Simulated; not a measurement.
# The valence band of CmCl3 as photoemission sees it, part 3 of 4

Aim: the valence spectrum of CmCl3 from He I to hard X-rays, and which orbitals make each feature. Spin–orbit coupling is left out of the bands throughout.

DFT, LDA, plane-wave PAW, default files, scalar-relativistic (the session's first sound run).

So far, gap on the k-mesh (eV): step 2 (self-consistent run, DOS and bands, LDA) 2.36; step 3 (antiparallel moments, LDA+U) 4.27; step 4 (with a Hubbard U, LDA+U) 4.07.

In doubt: an open 5f shell, unless half filled, can sit in one of many states, so energies may not be the lowest and differences between runs may mislead.

### 5. With r²SCAN

This step: DFT, r2SCAN, plane-wave PAW, default files, scalar-relativistic.

The run is repeated with r²SCAN on the same cell, to see how much the levels hang on the functional.

File input.yaml:

```yaml
crystal:
  lattice:
    - [7.3743, 0.0, 0.0]
    - [-3.68715, 6.3863311351, 0.0]
    - [0.0, 0.0, 4.185]
  atoms:
    - { symbol: Cm, position: [0.6666666667, 0.3333333333, 0.75], spin: 7.0 }
    - { symbol: Cm, position: [0.3333333333, 0.6666666667, 0.25], spin: 7.0 }
    - { symbol: Cl, position: [0.3017999999, 0.9136, 0.75] }
    - { symbol: Cl, position: [0.9136, 0.6118000001, 0.25] }
    - { symbol: Cl, position: [0.6118000001, 0.6982000001, 0.75] }
    - { symbol: Cl, position: [0.6982000001, 0.0864, 0.25] }
    - { symbol: Cl, position: [0.0864, 0.3881999999, 0.75] }
    - { symbol: Cl, position: [0.3881999999, 0.3017999999, 0.25] }
magnetization:
  spin_polarized: true
kpoints:
  mp_grid: { grid: [3, 3, 6] }
  band_path:
    path:
      - [[0.0, 0.0, 0.0], [0.5, 0.0, 0.0], [0.333333, 0.333333, 0.0], [0.0, 0.0, 0.0], [0.0, 0.0, 0.5], [0.5, 0.0, 0.5], [0.333333, 0.333333, 0.5], [0.0, 0.0, 0.5]]
      - [[0.5, 0.0, 0.5], [0.5, 0.0, 0.0]]
      - [[0.333333, 0.333333, 0.5], [0.333333, 0.333333, 0.0]]
    npoints: 10
scf:
  occupations: { method: fermi_dirac, width: 0.02 }
  n_extra_bands: 20
hamiltonian:
  xc: r2scan
  pseudopotentials: { kind: paw }
output:
  forces: true
  stress: true
  dos:
    projected: true
    de: 0.05
    e_range: [-30, 12]
    nscf_kmesh: { grid: [6, 6, 10] }
  fatbands: true
```

Run with:

```sh
> dft run input.yaml --threads 4 --pin off --max-ram 8192MiB --backend cpu --events-out ev --progress --plain --runs-dir out
```

Numbers of over 12 decimals in the logs are rounded to 6 here.

The program printed:

```text
[...]
Crystal: 8 atoms, lattice volume = 197.091 Å³
Basis set: ecut = 500 eV, 5073 PW (Γ), exchange–correlation on 216×216×128 points (64 copies of the dense FFT grid, shifted against one another)
Bands: 59, of which v1, the nominal top of the filled ones, is band 39 counted from 1 (38 counted from 0)
Symmetry: 12 space group operations
[...]
k-points: 12 of 54
[...]
Starting moments: Σ|m| = 14 μB on 2 of 8 sites
[...]
SCF iter   1: F=—  HF=-38926.197235 eV  |F-HF|=—  |Δ(HF+E_count)|=         —  Δρ=4.68e-2 (↑4.68e-2 ↓3.37e-2)  dr2=2.85e1  dr2_τ=9.75e-2  dr2_m=1.95e-1  M=14.000 μB ∫|m|=14.075 μB  β_m=1.00  ethr=3.10e-3  ⟨swp⟩=6.6  Hψ=5782  notcnv=0  defer=9
[...]
SCF iter  16: F=-38920.304156 eV  HF=-38920.304156 eV  |F-HF|=2.54e-8  |Δ(HF+E_count)|=   9.82e-8  Δρ=1.63e-6 (↑1.63e-6 ↓1.63e-6)  dr2=1.14e-8  dr2_τ=1.41e-10  dr2_m=1.74e-10  M=14.000 μB ∫|m|=14.133 μB  ethr=4.34e-11  ⟨swp⟩=10.7  Hψ=6821  notcnv=0
SCF 1 converged in 16 iterations: F = -38920.304156 eV  dr2 = 1.14e-8
[...]
this state was not tested for a lower state beside it, because the mixer in use, unlike msr1, does not test its closes by its own steps (another_mixer; see scf.mixing.algorithm and scf.lower_state_search)
[...]
SCF converged after 16 iterations
Magnetization: 14.0000 μB (46.0000 up, 32.0000 down)
Absolute magnetization: 14.1323 μB (∫|ρ↑−ρ↓|, with the PAW one-centre terms)
[...]
Per-site moments (μB) at R_I (Å): [(6.771522, 1.179199), (6.771522, 1.179199), (-0.00330119, 1.179199), (-0.00330119, 1.179199), (-0.00330119, 1.179199), (-0.00330119, 1.179199), (-0.00330119, 1.179199), (-0.00330119, 1.179199)]
Free energy (F): -38920.304156 eV
[...]
Internal energy: -38920.304156 eV  (E = F + TS)
E sigma→0 (E₀):  -38920.304156 eV
Fermi energy:    7.132083 eV
[...]
--- Forces (eV/Å), atoms counted from 1 ---
  atom   1  Cm    -0.00000000    -0.00000000    -0.00000000
  atom   2  Cm     0.00000000     0.00000000     0.00000000
  atom   3  Cl    -0.02571669     0.01280276    -0.00000000
  atom   4  Cl    -0.00177083     0.02867269    -0.00000000
  atom   5  Cl     0.02394586     0.01586993     0.00000000
  atom   6  Cl     0.02571669    -0.01280276     0.00000000
  atom   7  Cl     0.00177083    -0.02867269     0.00000000
  atom   8  Cl    -0.02394586    -0.01586993    -0.00000000
  max |Σ_I F_I| component: 6.94e-18 eV/Å
--- Stress (GPa, compression-positive) ---
        1.033960       0.000000       0.000000
       -0.000000       1.033960       0.000000
        0.000000       0.000000       1.080625
  P = ⅓ Tr σ = 1.0495 GPa (10.495 kbar)
--- Band table (eV; the first three rows and the last of 24) ---
  k-point 0 ↑: bands = [... 35 lower, 4.3480, 4.3480, 4.3771, 4.4954, 4.4954, 4.7369, 4.7369, 4.7564, ... 16 higher]
  k-point 1 ↑: bands = [... 35 lower, 4.1448, 4.1979, 4.1979, 4.6764, 4.6764, 4.7505, 4.7505, 4.7582, ... 16 higher]
  k-point 2 ↑: bands = [... 35 lower, 4.0428, 4.1320, 4.1320, 4.6055, 4.6055, 4.6893, 4.6981, 4.6981, ... 16 higher]
  k-point 11 ↓: bands = [... 35 lower, 9.1491, 9.1725, 9.1725, 9.2196, 9.2196, 9.2280, 9.2280, 9.3170, ... 16 higher]
```

It took 2 min on 4 threads of Intel Xeon Platinum 8259CL at 2.50GHz (Skylake/Cascade Lake), shared host; peak memory 1.9 GiB.

Numbers from this step:

```
free energy                                    : -38920.3042 eV
Fermi energy                                   : 7.132 eV
absolute magnetization                         : 14.13 μB
site moments                                   : 6.772, 6.772, -0.003301, -0.003301, -0.003301, -0.003301, -0.003301, -0.003301 μB
pressure                                       : 1.050 GPa
gap on the k-mesh                              : 3.693 eV
share of occupied states in no projected shell : 0.0025 of the occupied states in the window
gap on the path                                : 3.682 eV
least direct gap on the path                   : 3.785 eV
valence top on path                            : 0.0109 eV
```

The electronic bands at the labelled points (eV, zero at the valence-band maximum; # counts the bands kept):

| point | up #29 | up #30 | up #31 | up #32 | down #15 | down #16 | down #17 | down #18 |
| --- | --- | --- | --- | --- | --- | --- | --- | --- |
| Γ | -0.53 | -0.22 | -0.16 | -0.16 | -0.57 | -0.25 | -0.12 | -0.12 |
| halfway | -0.42 | -0.29 | -0.17 | -0.13 | -0.50 | -0.42 | -0.41 | -0.14 |
| M | -0.49 | -0.32 | -0.10 | -0.01 | -0.77 | -0.77 | -0.44 | -0.10 |
| halfway | -0.50 | -0.27 | -0.06 | 0.01 | -0.81 | -0.66 | -0.38 | -0.16 |
| K | -0.52 | -0.24 | 0.00 | 0.00 | -0.93 | -0.55 | -0.28 | -0.28 |
| halfway | -0.40 | -0.32 | -0.14 | -0.10 | -0.63 | -0.48 | -0.32 | -0.18 |
| Γ | -0.53 | -0.22 | -0.16 | -0.16 | -0.57 | -0.25 | -0.12 | -0.12 |
| halfway | -0.55 | -0.54 | -0.27 | -0.27 | -0.94 | -0.72 | -0.44 | -0.44 |
| A | -0.50 | -0.50 | -0.50 | -0.50 | -0.64 | -0.64 | -0.64 | -0.64 |
| halfway | -0.46 | -0.46 | -0.24 | -0.24 | -0.67 | -0.67 | -0.55 | -0.55 |
| L | -0.42 | -0.42 | -0.06 | -0.06 | -0.63 | -0.63 | -0.42 | -0.42 |
| halfway | -0.34 | -0.34 | -0.07 | -0.07 | -0.60 | -0.60 | -0.43 | -0.43 |
| H | -0.28 | -0.28 | -0.08 | -0.08 | -0.57 | -0.57 | -0.45 | -0.45 |
| halfway | -0.40 | -0.40 | -0.21 | -0.21 | -0.64 | -0.64 | -0.53 | -0.53 |
| A | -0.50 | -0.50 | -0.50 | -0.50 | -0.64 | -0.64 | -0.64 | -0.64 |
| jump to L | -0.42 | -0.42 | -0.06 | -0.06 | -0.63 | -0.63 | -0.42 | -0.42 |
| halfway | -0.36 | -0.28 | -0.18 | -0.11 | -0.62 | -0.48 | -0.45 | -0.30 |
| M | -0.49 | -0.32 | -0.10 | -0.01 | -0.77 | -0.77 | -0.44 | -0.10 |
| jump to H | -0.28 | -0.28 | -0.08 | -0.08 | -0.57 | -0.57 | -0.45 | -0.45 |
| halfway | -0.44 | -0.26 | -0.18 | -0.18 | -0.70 | -0.50 | -0.35 | -0.35 |
| K | -0.52 | -0.24 | 0.00 | 0.00 | -0.93 | -0.55 | -0.28 | -0.28 |

Of the projections kept (Cm s, Cm d, Cm f, Cl p, not projected), the largest for each band there; the rest of the weight can lie on other orbitals:

| point | up #29 | up #30 | up #31 | up #32 | down #15 | down #16 | down #17 | down #18 |
| --- | --- | --- | --- | --- | --- | --- | --- | --- |
| Γ | Cl p 0.78 | Cl p 0.94 | Cl p 0.97 | Cl p 0.97 | Cl p 0.89 | Cl p 0.97 | Cl p 0.98 | Cl p 0.98 |
| M | Cl p 0.64 | Cl p 0.77 | Cl p 0.82 | Cl p 0.85 | Cl p 0.94 | Cl p 0.95 | Cl p 0.95 | Cl p 0.96 |
| K | Cl p 0.74 | Cl p 0.68 | Cl p 0.84 | Cl p 0.84 | Cl p 0.94 | Cl p 0.96 | Cl p 0.95 | Cl p 0.95 |
| Γ | Cl p 0.78 | Cl p 0.94 | Cl p 0.97 | Cl p 0.97 | Cl p 0.89 | Cl p 0.97 | Cl p 0.98 | Cl p 0.98 |
| A | Cl p 0.81 | Cl p 0.81 | Cl p 0.81 | Cl p 0.81 | Cl p 0.94 | Cl p 0.94 | Cl p 0.94 | Cl p 0.94 |
| L | Cl p 0.79 | Cl p 0.79 | Cl p 0.79 | Cl p 0.79 | Cl p 0.94 | Cl p 0.94 | Cl p 0.94 | Cl p 0.94 |

This run's widths, added to any smearing of the DOS itself: Gaussian 0.35 eV, Lorentzian 0.05 eV plus 0.08 an eV of depth. Table of intensity by binding energy, zero at the valence-band maximum; values in % of the maximum within 13 eV:

| binding energy (eV) | 21.2 eV | 40.8 eV | 1486.7 eV | 5950 eV | 8047.8 eV |
| --- | --- | --- | --- | --- | --- |
| 0 | 37.4 | 8.73 | 9.03 | 8.52 | 8.80 |
| 2 | 76.9 | 48.4 | 47.9 | 48.1 | 48.9 |
| 4 | 14.6 | 2.59 | 2.25 | 3.01 | 3.77 |
| 6 | 0.783 | 0.426 | 0.362 | 0.760 | 1.07 |
| 8 | 0.295 | 0.375 | 0.310 | 0.902 | 1.35 |
| 10 | 0.156 | 0.558 | 0.494 | 1.57 | 2.36 |
| 12 | - | 1.60 | 1.70 | 4.94 | 7.17 |
| 14 | - | 10.4 | 12.6 | 33.6 | 47.2 |
| 16 | - | 3.31 | 1.98 | 9.49 | 15.4 |
| 18 | - | 15.5 | 5.79 | 42.5 | 73.0 |
| 20 | - | 9.26 | 3.36 | 25.3 | 43.6 |
| 22 | - | 5.28 | 1.92 | 14.4 | 24.9 |

Spectra as before, but with a recipe of its own (widths, and in some runs the light), which changes peak heights and what is resolved: Gaussian 0.35 eV, Lorentzian 0.05 eV plus 0.08 times the binding energy, linear light, analyser at 30°, Fermi edge at 300 K; some photon energies differ too.

The two runs compared:

| quantity | this run | base run | difference |
| --- | --- | --- | --- |
| gap on the path (eV) | 3.6821 | 2.354 | 1.33 |
| least direct gap on the path (eV) | 3.7847 | 2.4428 | 1.34 |
| gap on the k-mesh (eV) | 3.6930 | 2.3601 | 1.33 |

The two runs differ clearly in the gap on the k-mesh: 3.69 eV against 2.36 eV.

At this level the gap is 3.68 eV on the path.

### 6. With PBEsol

This step: DFT, PBEsol, plane-wave PAW, default files, scalar-relativistic.

The run is repeated with PBEsol on the same cell, to see how much the levels hang on the functional.

Edit input.yaml of step 5 so:

```diff
@@ -28,3 +28,3 @@
 hamiltonian:
-  xc: r2scan
+  xc: pbesol
   pseudopotentials: { kind: paw }
```

The program printed:

```text
[...]
Crystal: 8 atoms, lattice volume = 197.091 Å³
Basis set: ecut = 420 eV, 3853 PW (Γ), exchange–correlation on 100×100×60 points (8 copies of the dense FFT grid, shifted against one another)
Bands: 59, of which v1, the nominal top of the filled ones, is band 39 counted from 1 (38 counted from 0)
Symmetry: 12 space group operations
[...]
k-points: 12 of 54
[...]
Starting moments: Σ|m| = 14 μB on 2 of 8 sites
[...]
SCF iter   1: F=—  HF=-38377.605265 eV  |F-HF|=—  |Δ(HF+E_count)|=         —  Δρ=4.83e-2 (↑4.83e-2 ↓4.41e-2)  dr2=4.15e1  dr2_m=6.17e-2  M=14.000 μB ∫|m|=14.044 μB  β_m=0.30  ethr=3.10e-3  ⟨swp⟩=6.5  Hψ=5380  notcnv=0  defer=14
[...]
SCF iter  11: F=-38369.863643 eV  HF=-38369.863643 eV  |F-HF|=7.29e-9  |Δ(HF+E_count)|=   6.98e-8  Δρ=1.28e-6 (↑1.28e-6 ↓1.01e-6)  dr2=3.93e-9  dr2_m=1.62e-9  M=14.000 μB ∫|m|=14.026 μB  ethr=1.11e-10  ⟨swp⟩=11.2  Hψ=7344  notcnv=0
SCF 1 converged in 11 iterations: F = -38369.863643 eV  dr2 = 3.93e-9
[...]
SCF converged after 11 iterations
Magnetization: 14.0000 μB (46.0000 up, 32.0000 down)
Absolute magnetization: 14.0257 μB (∫|ρ↑−ρ↓|, with the PAW one-centre terms)
[...]
Per-site moments (μB) at R_I (Å): [(6.697927, 1.179199), (6.697927, 1.179199), (0.011263, 1.179199), (0.011263, 1.179199), (0.011263, 1.179199), (0.011263, 1.179199), (0.011263, 1.179199), (0.011263, 1.179199)]
Free energy (F): -38369.863643 eV
[...]
Internal energy: -38369.863643 eV  (E = F + TS)
E sigma→0 (E₀):  -38369.863643 eV
Fermi energy:    6.891164 eV
[...]
--- Forces (eV/Å), atoms counted from 1 ---
  atom   1  Cm     0.00000000    -0.00000000    -0.00000000
  atom   2  Cm     0.00000000     0.00000000     0.00000000
  atom   3  Cl     0.14955671    -0.02791398    -0.00000000
  atom   4  Cl     0.05060414    -0.14347690    -0.00000000
  atom   5  Cl    -0.09895257    -0.11556292     0.00000000
  atom   6  Cl    -0.14955671     0.02791398     0.00000000
  atom   7  Cl    -0.05060414     0.14347690     0.00000000
  atom   8  Cl     0.09895257     0.11556292    -0.00000000
  max |Σ_I F_I| component: 2.78e-17 eV/Å
--- Stress (GPa, compression-positive) ---
       -1.539364      -0.000000       0.000000
        0.000000      -1.539364       0.000000
        0.000000       0.000000      -2.025882
  P = ⅓ Tr σ = -1.7015 GPa (-17.015 kbar)
--- Band table (eV; the first three rows and the last of 24) ---
  k-point 0 ↑: bands = [... 35 lower, 4.8931, 4.8931, 4.8963, 5.0364, 5.0364, 5.0504, 5.1764, 5.1764, ... 16 higher]
  k-point 1 ↑: bands = [... 35 lower, 4.6618, 4.7716, 4.7716, 5.1114, 5.1548, 5.1548, 5.1820, 5.1820, ... 16 higher]
  k-point 2 ↑: bands = [... 35 lower, 4.6126, 4.7016, 4.7016, 5.0450, 5.0450, 5.0997, 5.0997, 5.1082, ... 16 higher]
  k-point 11 ↓: bands = [... 35 lower, 8.3106, 8.3502, 8.3502, 8.3875, 8.3875, 8.3942, 8.3942, 8.4770, ... 16 higher]
```

The job ended after 70 s (4 threads; peak memory 1.4 GiB; 4.2 min of CPU time).

Numbers from this step:

```yaml
free_energy: -38369.8636 eV
fermi_energy: 6.891 eV
absolute_magnetization: 14.03 μB
site_moments: 6.698, 6.698, 0.01126, 0.01126, 0.01126, 0.01126, 0.01126, 0.01126 μB
pressure: -1.702 GPa
gap_on_the_k_mesh: 2.530 eV
share_of_occupied_states_in_no_projected_shell: 0.0026 of the occupied states in the window
gap_on_the_path: 2.524 eV
least_direct_gap_on_the_path: 2.613 eV
valence_top_on_path: 0.0061 eV
```

Electronic bands along the path, in eV, zero at the valence-band maximum; # counts the bands kept:

| point | up #29 | up #30 | up #31 | up #32 | down #15 | down #16 | down #17 | down #18 |
| --- | --- | --- | --- | --- | --- | --- | --- | --- |
| Γ | -0.45 | -0.25 | -0.23 | -0.23 | -0.68 | -0.32 | -0.19 | -0.19 |
| halfway | -0.37 | -0.29 | -0.21 | -0.14 | -0.60 | -0.51 | -0.49 | -0.22 |
| M | -0.39 | -0.30 | -0.09 | -0.01 | -0.85 | -0.84 | -0.53 | -0.19 |
| halfway | -0.40 | -0.21 | -0.05 | 0.00 | -0.89 | -0.74 | -0.47 | -0.26 |
| K | -0.43 | -0.17 | 0.00 | 0.00 | -1.01 | -0.62 | -0.38 | -0.38 |
| halfway | -0.31 | -0.29 | -0.16 | -0.12 | -0.73 | -0.55 | -0.42 | -0.25 |
| Γ | -0.45 | -0.25 | -0.23 | -0.23 | -0.68 | -0.32 | -0.19 | -0.19 |
| halfway | -0.48 | -0.45 | -0.27 | -0.27 | -1.01 | -0.82 | -0.53 | -0.53 |
| A | -0.50 | -0.50 | -0.50 | -0.50 | -0.72 | -0.72 | -0.72 | -0.72 |
| halfway | -0.45 | -0.45 | -0.21 | -0.21 | -0.75 | -0.75 | -0.64 | -0.64 |
| L | -0.41 | -0.41 | -0.04 | -0.04 | -0.72 | -0.72 | -0.52 | -0.52 |
| halfway | -0.34 | -0.34 | -0.05 | -0.05 | -0.69 | -0.69 | -0.52 | -0.52 |
| H | -0.29 | -0.29 | -0.05 | -0.05 | -0.66 | -0.66 | -0.53 | -0.53 |
| halfway | -0.40 | -0.40 | -0.17 | -0.17 | -0.73 | -0.73 | -0.62 | -0.62 |
| A | -0.50 | -0.50 | -0.50 | -0.50 | -0.72 | -0.72 | -0.72 | -0.72 |
| jump to L | -0.41 | -0.41 | -0.04 | -0.04 | -0.72 | -0.72 | -0.52 | -0.52 |
| halfway | -0.36 | -0.28 | -0.15 | -0.12 | -0.71 | -0.56 | -0.54 | -0.39 |
| M | -0.39 | -0.30 | -0.09 | -0.01 | -0.85 | -0.84 | -0.53 | -0.19 |
| jump to H | -0.29 | -0.29 | -0.05 | -0.05 | -0.66 | -0.66 | -0.53 | -0.53 |
| halfway | -0.39 | -0.25 | -0.18 | -0.18 | -0.78 | -0.58 | -0.44 | -0.44 |
| K | -0.43 | -0.17 | 0.00 | 0.00 | -1.01 | -0.62 | -0.38 | -0.38 |

Of the projections kept (Cm s, Cm d, Cm f, Cl s, Cl p, not projected), the largest for each band there; the rest of the weight can lie on other orbitals:

| point | up #29 | up #30 | up #31 | up #32 | down #15 | down #16 | down #17 | down #18 |
| --- | --- | --- | --- | --- | --- | --- | --- | --- |
| Γ | Cm f 0.49 | Cl p 0.89 | Cl p 0.95 | Cl p 0.95 | Cl p 0.88 | Cl p 0.97 | Cl p 0.98 | Cl p 0.98 |
| M | Cl p 0.51 | Cl p 0.74 | Cl p 0.72 | Cl p 0.71 | Cl p 0.92 | Cl p 0.94 | Cl p 0.94 | Cl p 0.96 |
| K | Cm f 0.52 | Cl p 0.56 | Cl p 0.75 | Cl p 0.75 | Cl p 0.93 | Cl p 0.96 | Cl p 0.94 | Cl p 0.94 |
| Γ | Cm f 0.49 | Cl p 0.89 | Cl p 0.95 | Cl p 0.95 | Cl p 0.88 | Cl p 0.97 | Cl p 0.98 | Cl p 0.98 |
| A | Cl p 0.68 | Cl p 0.68 | Cl p 0.68 | Cl p 0.68 | Cl p 0.93 | Cl p 0.93 | Cl p 0.93 | Cl p 0.93 |
| L | Cl p 0.65 | Cl p 0.65 | Cl p 0.69 | Cl p 0.69 | Cl p 0.93 | Cl p 0.93 | Cl p 0.92 | Cl p 0.92 |

The DOS has structure finer than the step of the table below, so its rows give means over 1 eV, whole bins alone (the curve runs from -21.7 to 8.29 eV). Peaks (eV: height): total -20.0: 28.3, -13.2: 26.5, -1.1: 30.6, 2.9: 45.8; Cl 3p -2.7: 10.3, -1.4: 10.1, -0.6: 11.8, -0.4: 13.1; Cm 5f -1.1: 20.4, 2.9: 43.7; Cm 6d 5.8: 7.48, 6.5: 7.11, 6.8: 7.32, 7.5: 3.66; Cm 7s -3.7: 0.742, 6.5: 0.769, 7.9: 1.85, 8.2: 0.893.

* holds the states left over by the projection beside any projected weight of its own. Table of DOS by E, zero at the valence-band maximum; means over each step; 7 of 8 lines; values in states/eV/cell:

| E (eV) | total | Cl 3p | Cm 5f | Cm 6d | Cm 7s | Cm 7p* | Cl 3s |
| --- | --- | --- | --- | --- | --- | --- | --- |
| -21 | 0 | 0 | 0 | 0 | 0 | 0 | 0 |
| -20 | 6.00 | 0.0920 | 1.0e-4 | 0.0165 | 0.00770 | 0 | 0.0719 |
| -19 | 0 | 0 | 0 | 0 | 0 | 0 | 0 |
| -18 | 2.83 | 0.0633 | 1.2e-4 | 0.0190 | 0.0136 | 0 | 0.172 |
| -17 | 3.17 | 0.0709 | 1.0e-4 | 0.0108 | 0.00328 | 0 | 0.0393 |
| -16 | 0 | 0 | 0 | 0 | 0 | 0 | 0 |
| -15 | 0 | 0 | 0 | 0 | 0 | 0 | 0 |
| -14 | 2.00 | 0.0131 | 9.9e-4 | 0.0570 | 0.262 | 0.0626 | 1.61 |
| -13 | 10.00 | 0.0275 | 0.0243 | 0.707 | 0.0777 | 0.294 | 8.86 |
| -12 | 0 | 0 | 0 | 0 | 0 | 0 | 0 |
| -11 | 0 | 0 | 0 | 0 | 0 | 0 | 0 |
| -10 | 0 | 0 | 0 | 0 | 0 | 0 | 0 |
| -9 | 0 | 0 | 0 | 0 | 0 | 0 | 0 |
| -8 | 0 | 0 | 0 | 0 | 0 | 0 | 0 |
| -7 | 0 | 0 | 0 | 0 | 0 | 0 | 0 |
| -6 | 0 | 0 | 0 | 0 | 0 | 0 | 0 |
| -5 | 0 | 0 | 0 | 0 | 0 | 0 | 0 |
| -4 | 2.81 | 2.16 | 0.0347 | 0.265 | 0.279 | 0.0182 | 0.0491 |
| -3 | 9.04 | 7.26 | 0.326 | 1.09 | 0.152 | 0.122 | 0.0852 |
| -2 | 12.6 | 8.98 | 2.66 | 0.712 | 0.0836 | 0.121 | 0.0566 |
| -1 | 19.5 | 8.94 | 9.82 | 0.485 | 0.0498 | 0.107 | 0.0700 |
| 0 | 6.08 | 4.37 | 1.49 | 0.160 | 0.00717 | 0.0390 | 0.0108 |
| 1 | 0 | 0 | 0 | 0 | 0 | 0 | 0 |
| 2 | 0.0760 | 4.0e-4 | 0.0742 | 4.5e-4 | 6.5e-5 | 9.6e-4 | 0 |
| 3 | 13.9 | 0.305 | 13.4 | 0.119 | 0.0157 | 0.0830 | 0.00957 |
| 4 | 0.140 | 0.0167 | 4.1e-4 | 0.0936 | 0.0147 | 0.00953 | 0.00455 |
| 5 | 3.36 | 0.258 | 0.0136 | 2.52 | 0.110 | 0.285 | 0.168 |
| 6 | 8.29 | 0.933 | 0.0487 | 5.86 | 0.373 | 0.764 | 0.320 |
| 7 | 7.36 | 1.13 | 0.0361 | 4.50 | 0.652 | 0.813 | 0.226 |

Simulated valence spectra by photon energy, shown to 13 eV, since a deeper line would dwarf them at some energies; the 100 % can be that line's tail at the edge; this run's widths, added to any smearing of the DOS itself: Gaussian 0.3 eV, Lorentzian 0.1 eV. The intensity by binding energy, zero at the valence-band maximum; values in % of the maximum within 13 eV:

| binding energy (eV) | 21.2 eV | 150 eV | 1486.7 eV | 8047.8 eV |
| --- | --- | --- | --- | --- |
| -1.0 | 1.08 | 0.657 | 0.525 | 0.543 |
| -0.5 | 2.42 | 1.42 | 1.11 | 1.13 |
| 0.0 | 30.7 | 15.4 | 10.7 | 10.7 |
| 0.5 | 99.2 | 56.2 | 42.8 | 42.9 |
| 1.0 | 89.1 | 97.1 | 96.1 | 96.2 |
| 1.5 | 87.5 | 57.9 | 48.5 | 49.2 |
| 2.0 | 87.8 | 39.5 | 26.2 | 27.7 |
| 2.5 | 83.2 | 27.2 | 13.0 | 15.4 |
| 3.0 | 71.5 | 19.8 | 7.49 | 10.6 |
| 3.5 | 54.1 | 13.8 | 4.68 | 8.08 |
| 4.0 | 19.7 | 5.48 | 1.90 | 3.07 |
| 4.5 | 1.73 | 0.590 | 0.304 | 0.410 |
| 5.0 | 0.825 | 0.319 | 0.189 | 0.250 |
| 5.5 | 0.524 | 0.219 | 0.139 | 0.189 |
| 6.0 | 0.371 | 0.165 | 0.109 | 0.156 |
| 6.5 | 0.280 | 0.131 | 0.0897 | 0.137 |
| 7.0 | 0.220 | 0.109 | 0.0764 | 0.126 |
| 7.5 | 0.178 | 0.0937 | 0.0672 | 0.121 |
| 8.0 | 0.147 | 0.0832 | 0.0610 | 0.121 |
| 8.5 | 0.124 | 0.0764 | 0.0572 | 0.125 |
| 9.0 | 0.106 | 0.0728 | 0.0557 | 0.135 |
| 9.5 | 0.0918 | 0.0725 | 0.0566 | 0.151 |
| 10.0 | 0.0803 | 0.0763 | 0.0608 | 0.177 |
| 10.5 | 0.0708 | 0.0862 | 0.0699 | 0.219 |
| 11.0 | 0.0630 | 0.107 | 0.0884 | 0.292 |
| 11.5 | - | 0.154 | 0.128 | 0.436 |
| 12.0 | - | 0.278 | 0.232 | 0.796 |
| 12.5 | - | 0.872 | 0.728 | 2.46 |

Spectra as before, but with a recipe of its own (widths, and in some runs the light), which changes peak heights and what is resolved: Gaussian 0.3 eV, Lorentzian 0.1 eV plus 0 times the binding energy, unpolarised light, analyser at 54.7°, Fermi edge at 300 K; some photon energies differ too.

The two runs compared:

| quantity | this run | base run | difference |
| --- | --- | --- | --- |
| gap on the path (eV) | 2.5239 | 2.354 | 0.170 |
| least direct gap on the path (eV) | 2.6126 | 2.4428 | 0.170 |
| gap on the k-mesh (eV) | 2.5301 | 2.3601 | 0.170 |

One result that differs is the gap on the path, 2.52 eV against 2.35 eV.

At this level the gap is 2.52 eV on the path.

[end of part 3 of 4]

[Logs are printed without paths, hosts, clocks, repeated set-up lines and the standing remarks that a program may print on its own settings, such as how far it seeks lower states.]

[Hosts, paths, dates, database ids (printed as entryN), source tags and the programs' standing remarks are cut or masked in the printed files.]

[Maps of the electrostatic potential energy from the program leave out the sawtooth potential of an applied field or a dipole correction, so their vacuum need not be flat; work functions include it.]

[Peak lists hold at most the 14 tallest peaks of each spectrum; further lines can be left out.]
